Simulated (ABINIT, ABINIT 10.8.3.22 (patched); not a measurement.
## How the form of the self-energy moves the gap of CsI (Fm-3m)

Wanted: the gap of CsI (Fm-3m) under several approximations, with cost.

Method: LDA and many-body steps on it, plane waves, in ABINIT 10.8.3.22 (patched build).

Most raw output is cut from this account.

## Step 1: Starting point

It takes space group Fm-3m (No. 225, cubic). Conventional cell: a = 7.810 Å, b = 7.810 Å, c = 7.810 Å, α = 90.00°, β = 90.00°, γ = 90.00°. Cs has 6 I at 3.91 Å nearest. I has 6 Cs at 3.91 Å nearest. Farther neighbours and most contacts between anions are not listed.

The cell and positions are those that the Materials Project relaxed with its own functionals (PBE, PBE+U or r2SCAN), kept fixed. This is not the form that CsI usually takes at ambient conditions. Spin-orbit coupling is left out unless a step names it.

## Step 2: Empty states on the mesh, 2×2×2 mesh, 105 bands

This step: ABINIT 10.8.3.22 (patched build); DFT, LDA, plane waves, norm-conserving pseudopotentials.

The sums over transitions need many empty states on a uniform mesh; this step solves for them.

The input, run.abi:

```
acell 3*1.0 Angstrom
rprim 
  -0.000000000000 3.905081252000 3.905081252000
  3.905081252000 0.000000000000 3.905081252000
  3.905081252000 3.905081252000 0.000000000000
ntypat 2
znucl 55 53
natom 2
typat 1 2
xred 
  0.000000000000 0.000000000000 0.000000000000
  0.500000000000 0.500000000000 0.500000000000
pp_dirpath "pseudos"
pseudos "Cs.upf, I.upf"
ecut 31
ngkpt 2 2 2
nshiftk 1
shiftk 0 0 0
kptopt 1
chksymbreak 0
iscf -2
irdden 1
istwfk *1
nband 105
nbdbuf 8
tolwfr 1e-09
nstep 60
prtvol 0
indata_prefix "in"
outdata_prefix "out"
tmpdata_prefix "tmp"
```

Run with:

```bash
> abinit run.abi > log
```

Wall time 58 s (1 MPI rank of Arm Neoverse V2, shared host); peak memory 0.11 GiB.

This step gave:

| Item | Value |
| --- | --- |
| gap | 3.537 eV |
| k of the valence top | 0, 0, 0 |
| k of the conduction bottom | 0, 0, 0 |
| least direct gap | 3.537 eV |
| k points computed | 3 |
| lowest point of the top converged band, above the valence top | 41.42 eV |

On this mesh the gap is 3.537 eV.

The density comes from a self-consistent run that is not shown.

## Step 3: Screening, 2×2×2 mesh, 97 bands, screening to 122.5 eV

The RPA dielectric matrix is built and inverted for each q.

This step: RPA screening on LDA, plane waves, norm-conserving pseudopotentials.

Changes to run.abi since step 2:

```diff
@@ -20,10 +20,11 @@
 chksymbreak 0
-iscf -2
-irdden 1
 istwfk *1
-nband 105
-nbdbuf 8
-tolwfr 1e-09
-nstep 60
-prtvol 0
+occopt 1
+irdwfk 1
+optdriver 3
+nband 97
+ecuteps 4.5
+inclvkb 2
+awtr 1
+symchi 1
 indata_prefix "in"
```

Run with:

```bash
> abinit run.abi > log
```

Wall time 12 s (1 MPI rank); peak memory 0.35 GiB.

This step gave:

* ε∞ with local fields, on this mesh, along the program's q direction: 2.949
* the same without local fields: 3.607
* plasma frequency: 13.61 eV
* plane waves in the screening matrix: 339

Local fields lower ε∞ by 18 %. On a Γ-centred mesh this coarse the value itself is usually too large, while a short band sum pulls it down.

## Step 4: G0W0, Godby-Needs plasmon pole

The self-energy is evaluated for the states that the input lists, and the levels follow from it, in one-shot runs by the linearised quasiparticle equation.

This step: G0W0 on LDA, plane waves, norm-conserving pseudopotentials.

Changes to run.abi since step 3:

```diff
@@ -23,8 +23,15 @@
 irdwfk 1
-optdriver 3
+optdriver 4
 nband 97
+gwcalctyp 0
+ecutsigx 31
+symsigma 1
+nkptgw 1
+kptgw 
+  0.0000000000 0.0000000000 0.0000000000
+bdgw 
+  6 12
 ecuteps 4.5
-inclvkb 2
-awtr 1
-symchi 1
+irdscr 1
+ppmodel 1
 indata_prefix "in"
```

Run with:

```bash
> abinit run.abi > log
```

Wall time 12 s (1 MPI rank); peak memory 0.36 GiB.

Numbers from this step:

- G0W0 gap on the points computed: 5.552 eV
- starting gap on the mesh: 3.537 eV
- k of the valence top: 0, 0, 0
- k of the conduction bottom: 0, 0, 0
- Z at the valence top: 0.803
- Z at the conduction bottom: 0.851
- least direct G0W0 gap on the computed points: 5.552 eV

The gap on the mesh goes from 3.54 eV to 5.55 eV, a correction of +2.01 eV.

## Step 5: G0W0, Hybertsen-Louie plasmon pole

Changes to run.abi since step 4:

```diff
@@ -35,3 +35,3 @@
 irdscr 1
-ppmodel 1
+ppmodel 2
 indata_prefix "in"
```

Run with:

```bash
> abinit run.abi > log
```

It took 11 s on 1 MPI rank; peak memory 0.36 GiB.

This step gave:

```
G0W0 gap on the points computed              : 5.672 eV
starting gap on the mesh                     : 3.537 eV
k of the valence top                         : 0, 0, 0
k of the conduction bottom                   : 0, 0, 0
Z at the valence top                         : 0.839
Z at the conduction bottom                   : 0.869
least direct G0W0 gap on the computed points : 5.672 eV
```

Against G0W0 in ABINIT (2×2×2 mesh, 97 bands, screening to 122.5 eV, Godby-Needs plasmon pole), the gap moves by +0.120 eV.

## Step 6: G0W0, von der Linden-Horsch plasmon pole

Changes to run.abi since step 5:

```diff
@@ -35,3 +35,3 @@
 irdscr 1
-ppmodel 2
+ppmodel 3
 indata_prefix "in"
```

Run with:

```bash
> abinit run.abi > log
```

Elapsed: 5.8 s, on 1 MPI rank; peak memory 0.36 GiB.

Numbers from this step:

| Item | Value |
| --- | --- |
| G0W0 gap on the points computed | 5.664 eV |
| starting gap on the mesh | 3.537 eV |
| k of the valence top | 0, 0, 0 |
| k of the conduction bottom | 0, 0, 0 |
| least direct G0W0 gap on the computed points | 5.664 eV |

Against G0W0 in ABINIT (2×2×2 mesh, 97 bands, screening to 122.5 eV, Godby-Needs plasmon pole), the gap moves by +0.112 eV.

## Step 7: G0W0, Engel-Farid plasmon pole

Changes to run.abi since step 6:

```diff
@@ -35,3 +35,3 @@
 irdscr 1
-ppmodel 3
+ppmodel 4
 indata_prefix "in"
```

Run with:

```bash
> abinit run.abi > log
```

It took 5.7 s on 1 MPI rank; peak memory 0.36 GiB.

Numbers from this step:

```yaml
g0w0_gap_on_the_points_computed: 5.602 eV
starting_gap_on_the_mesh: 3.537 eV
k_of_the_valence_top: 0, 0, 0
k_of_the_conduction_bottom: 0, 0, 0
least_direct_g0w0_gap_on_the_computed_points: 5.602 eV
```

Against G0W0 in ABINIT (2×2×2 mesh, 97 bands, screening to 122.5 eV, Godby-Needs plasmon pole), the gap moves by +0.050 eV.

## Step 8: One-shot SEX

This step: one-shot SEX on LDA, plane waves, norm-conserving pseudopotentials.

Changes to run.abi since step 7:

```diff
@@ -25,3 +25,3 @@
 nband 97
-gwcalctyp 0
+gwcalctyp 6
 ecutsigx 31
@@ -35,3 +35,2 @@
 irdscr 1
-ppmodel 4
 indata_prefix "in"
```

Run with:

```bash
> abinit run.abi > log
```

The job ended after 2.5 s (1 MPI rank; peak memory 0.25 GiB).

This step gave:

```yaml
quasiparticle_gap_on_the_points_computed: 4.034 eV
starting_gap_on_the_mesh: 3.537 eV
k_of_the_valence_top: 0, 0, 0
k_of_the_conduction_bottom: 0, 0, 0
least_direct_quasiparticle_gap_on_the_computed_points: 4.034 eV
```

Against G0W0 in ABINIT (2×2×2 mesh, 97 bands, screening to 122.5 eV, Godby-Needs plasmon pole), the gap moves by −1.518 eV.

## Step 9: One-shot COHSEX

This step: one-shot COHSEX on LDA, plane waves, norm-conserving pseudopotentials.

Changes to run.abi since step 8:

```diff
@@ -25,3 +25,3 @@
 nband 97
-gwcalctyp 6
+gwcalctyp 7
 ecutsigx 31
```

Run with:

```bash
> abinit run.abi > log
```

Wall time 2.5 s (1 MPI rank); peak memory 0.25 GiB.

This step gave:

| Quantity | Value |
| --- | --- |
| quasiparticle gap on the points computed | 6.863 eV |
| starting gap on the mesh | 3.537 eV |
| k of the valence top | 0, 0, 0 |
| k of the conduction bottom | 0, 0, 0 |
| least direct quasiparticle gap on the computed points | 6.863 eV |

Against G0W0 in ABINIT (2×2×2 mesh, 97 bands, screening to 122.5 eV, Godby-Needs plasmon pole), the gap moves by +1.311 eV.

## Step 10: One-shot Hartree-Fock

This step: one-shot Hartree-Fock on LDA, plane waves, norm-conserving pseudopotentials.

Changes to run.abi since step 9:

```diff
@@ -24,4 +24,4 @@
 optdriver 4
-nband 97
-gwcalctyp 7
+nband 12
+gwcalctyp 5
 ecutsigx 31
@@ -33,4 +33,3 @@
   6 12
-ecuteps 4.5
-irdscr 1
+ixc_sigma 40
 indata_prefix "in"
```

Run with:

```bash
> abinit run.abi > log
```

Wall time 2.3 s (1 MPI rank); peak memory 0.22 GiB.

This step gave:

- quasiparticle gap on the points computed: 10.16 eV
- starting gap on the mesh: 3.537 eV
- k of the valence top: 0, 0, 0
- k of the conduction bottom: 0, 0, 0
- least direct quasiparticle gap on the computed points: 10.16 eV

Against G0W0 in ABINIT (2×2×2 mesh, 97 bands, screening to 122.5 eV, Godby-Needs plasmon pole), the gap moves by +4.612 eV.

## Step 11: Screening, 2×2×2 mesh, 97 bands, screening to 122.5 eV

This step: RPA screening on LDA, plane waves, norm-conserving pseudopotentials.

Changes to run.abi since step 10:

```diff
@@ -23,13 +23,14 @@
 irdwfk 1
-optdriver 4
-nband 12
-gwcalctyp 5
-ecutsigx 31
-symsigma 1
-nkptgw 1
-kptgw 
-  0.0000000000 0.0000000000 0.0000000000
-bdgw 
-  6 12
-ixc_sigma 40
+optdriver 3
+nband 97
+ecuteps 4.5
+inclvkb 2
+awtr 1
+symchi 1
+gwcalctyp 2
+nfreqre 16
+freqremax 40 eV
+nfreqim 8
+spmeth 1
+nomegasf 120
 indata_prefix "in"
```

Run with:

```bash
> abinit run.abi > log
```

Wall time 17 s (1 MPI rank); peak memory 0.59 GiB.

Numbers from this step:

| Quantity | Value |
| --- | --- |
| ε∞ with local fields, on this mesh, along the program's q direction | 2.953 |
| the same without local fields | 3.613 |
| plasma frequency | 13.61 eV |
| plane waves in the screening matrix | 339 |

## Step 12: G0W0, contour deformation

This step: G0W0 on LDA, plane waves, norm-conserving pseudopotentials.

Changes to run.abi since step 11:

```diff
@@ -23,14 +23,14 @@
 irdwfk 1
-optdriver 3
+optdriver 4
 nband 97
+gwcalctyp 2
+ecutsigx 31
+symsigma 1
+nkptgw 1
+kptgw 
+  0.0000000000 0.0000000000 0.0000000000
+bdgw 
+  6 12
 ecuteps 4.5
-inclvkb 2
-awtr 1
-symchi 1
-gwcalctyp 2
-nfreqre 16
-freqremax 40 eV
-nfreqim 8
-spmeth 1
-nomegasf 120
+irdscr 1
 indata_prefix "in"
```

Run with:

```bash
> abinit run.abi > log
```

The job ended after 8.5 s (1 MPI rank; peak memory 0.5 GiB).

Numbers from this step:

* G0W0 gap on the points computed: 5.496 eV
* starting gap on the mesh: 3.537 eV
* k of the valence top: 0, 0, 0
* k of the conduction bottom: 0, 0, 0
* least direct G0W0 gap on the computed points: 5.496 eV

Against G0W0 in ABINIT (2×2×2 mesh, 97 bands, screening to 122.5 eV, Godby-Needs plasmon pole), the gap moves by −0.056 eV.

## Step 13: Screening, 2×2×2 mesh, 97 bands, screening to 122.5 eV

This step: RPA screening on LDA, plane waves, norm-conserving pseudopotentials.

Changes to run.abi since step 12:

```diff
@@ -23,14 +23,11 @@
 irdwfk 1
-optdriver 4
+optdriver 3
 nband 97
-gwcalctyp 2
-ecutsigx 31
-symsigma 1
-nkptgw 1
-kptgw 
-  0.0000000000 0.0000000000 0.0000000000
-bdgw 
-  6 12
 ecuteps 4.5
-irdscr 1
+inclvkb 2
+awtr 1
+symchi 1
+gwcalctyp 1
+nfreqre 0
+nfreqim 16
 indata_prefix "in"
```

Run with:

```bash
> abinit run.abi > log
```

It took 25 s on 1 MPI rank; peak memory 0.37 GiB.

This step gave:

* ε∞ with local fields, on this mesh, along the program's q direction: 2.949
* the same without local fields: 3.607
* plasma frequency: 13.61 eV
* plane waves in the screening matrix: 339

## Step 14: G0W0, analytic continuation

This step: G0W0 on LDA, plane waves, norm-conserving pseudopotentials.

Changes to run.abi since step 13:

```diff
@@ -23,11 +23,16 @@
 irdwfk 1
-optdriver 3
+optdriver 4
 nband 97
+gwcalctyp 1
+ecutsigx 31
+symsigma 1
+nkptgw 1
+kptgw 
+  0.0000000000 0.0000000000 0.0000000000
+bdgw 
+  6 12
 ecuteps 4.5
-inclvkb 2
-awtr 1
-symchi 1
-gwcalctyp 1
-nfreqre 0
-nfreqim 16
+irdscr 1
+nomegasi 12
+omegasimax 25 eV
 indata_prefix "in"
```

Run with:

```bash
> abinit run.abi > log
```

Wall time 10 s (1 MPI rank); peak memory 0.48 GiB.

This step gave:

| Item | Value |
| --- | --- |
| G0W0 gap on the points computed | 5.533 eV |
| starting gap on the mesh | 3.537 eV |
| k of the valence top | 0, 0, 0 |
| k of the conduction bottom | 0, 0, 0 |
| least direct G0W0 gap on the computed points | 5.533 eV |

Against G0W0 in ABINIT (2×2×2 mesh, 97 bands, screening to 122.5 eV, Godby-Needs plasmon pole), the gap moves by −0.019 eV.

## Step 15: Side by side

Times are wall times on 1 MPI rank of Arm Neoverse V2, shared host, good to a factor of about two. A run's time includes the screening step that it read.

```csv
run,mesh,bands,screening cutoff (eV),DFT gap (eV),gap on the mesh (eV),direct (eV),ε∞ used,time
"G0W0, Godby-Needs plasmon pole",2×2×2,97,122.5,3.537,5.552,5.552,2.95,23 s
"G0W0, Hybertsen-Louie plasmon pole",2×2×2,97,122.5,3.537,5.672,5.672,2.95,23 s
"G0W0, von der Linden-Horsch plasmon pole",2×2×2,97,122.5,3.537,5.664,5.664,2.95,17 s
"G0W0, Engel-Farid plasmon pole",2×2×2,97,122.5,3.537,5.602,5.602,2.95,17 s
one-shot SEX,2×2×2,97,122.5,3.537,4.034,4.034,2.95,14 s
one-shot COHSEX,2×2×2,97,122.5,3.537,6.863,6.863,2.95,14 s
one-shot Hartree-Fock,2×2×2,-,-,3.537,10.164,10.164,-,2.3 s
"G0W0, contour deformation",2×2×2,97,122.5,3.537,5.496,5.496,2.95,26 s
"G0W0, analytic continuation",2×2×2,97,122.5,3.537,5.533,5.533,2.95,35 s
```

## Step 16: What came out

```yaml
g0w0_godby_needs_plasmon_pole: 5.552 eV
g0w0_hybertsen_louie_plasmon_pole: 5.672 eV
g0w0_von_der_linden_horsch_plasmon_pole: 5.664 eV
g0w0_engel_farid_plasmon_pole: 5.602 eV
one_shot_sex: 4.034 eV
one_shot_cohsex: 6.863 eV
one_shot_hartree_fock: 10.164 eV
g0w0_contour_deformation: 5.496 eV
g0w0_analytic_continuation: 5.533 eV
known_limits: not at the basis limit; no spin-orbit coupling; coarse k mesh
```

In words: G0W0, Hybertsen-Louie plasmon pole: +0.120 eV against G0W0, Godby-Needs plasmon pole. G0W0, von der Linden-Horsch plasmon pole: +0.112 eV against G0W0, Godby-Needs plasmon pole. G0W0, Engel-Farid plasmon pole: +0.050 eV against G0W0, Godby-Needs plasmon pole. One-shot SEX: −1.518 eV against G0W0, Godby-Needs plasmon pole. One-shot COHSEX: +1.311 eV against G0W0, Godby-Needs plasmon pole. One-shot Hartree-Fock: +4.612 eV against G0W0, Godby-Needs plasmon pole. G0W0, contour deformation: −0.056 eV against G0W0, Godby-Needs plasmon pole. G0W0, analytic continuation: −0.019 eV against G0W0, Godby-Needs plasmon pole. Bare exchange alone opens the gap to 10.16 eV; against G0W0, correlation takes back 4.61 eV. Static COHSEX lies above G0W0: it lacks the factor Z and overstates the Coulomb hole of the filled states. Bands and cutoff are finite, so the gap is not at the basis limit. The miss can reach some tenths of an eV and take either sign; the mesh is an error of its own. In the G0W0 runs levels were corrected at 1 k point alone, so a gap called «on the mesh» is the least over those, and an edge elsewhere would be missed. The 2×2×2 mesh is coarse for this cell, which bears on the long-range parts of exchange and screening. The many-body steps are scalar-relativistic: spin-orbit coupling is not in them.

[Paths, hosts, dates, memory and timing lines, banners, echoed tables and standing remarks are left out of the program output.]

[Logs are printed without paths, hosts, clocks, repeated set-up lines and the standing remarks that a program may print on its own settings, such as how far it seeks lower states.]

[Runs of the session that timed out or met a known fault of the program may be left out.]

[Hosts, paths, dates, database ids (printed as entryN), source tags and the programs' standing remarks are cut or masked in the printed files.]

[G0W0 gaps are taken among the corrected bands and points alone; a level outside them can change the order at an edge.]

[Where the unnamed code stands beside ABINIT at settings called matched, ABINIT's density can come from a denser mesh and the files from another edition; pairs whose starting gaps differed by over 0.03 eV were left out, so agreement reads better than it is.]
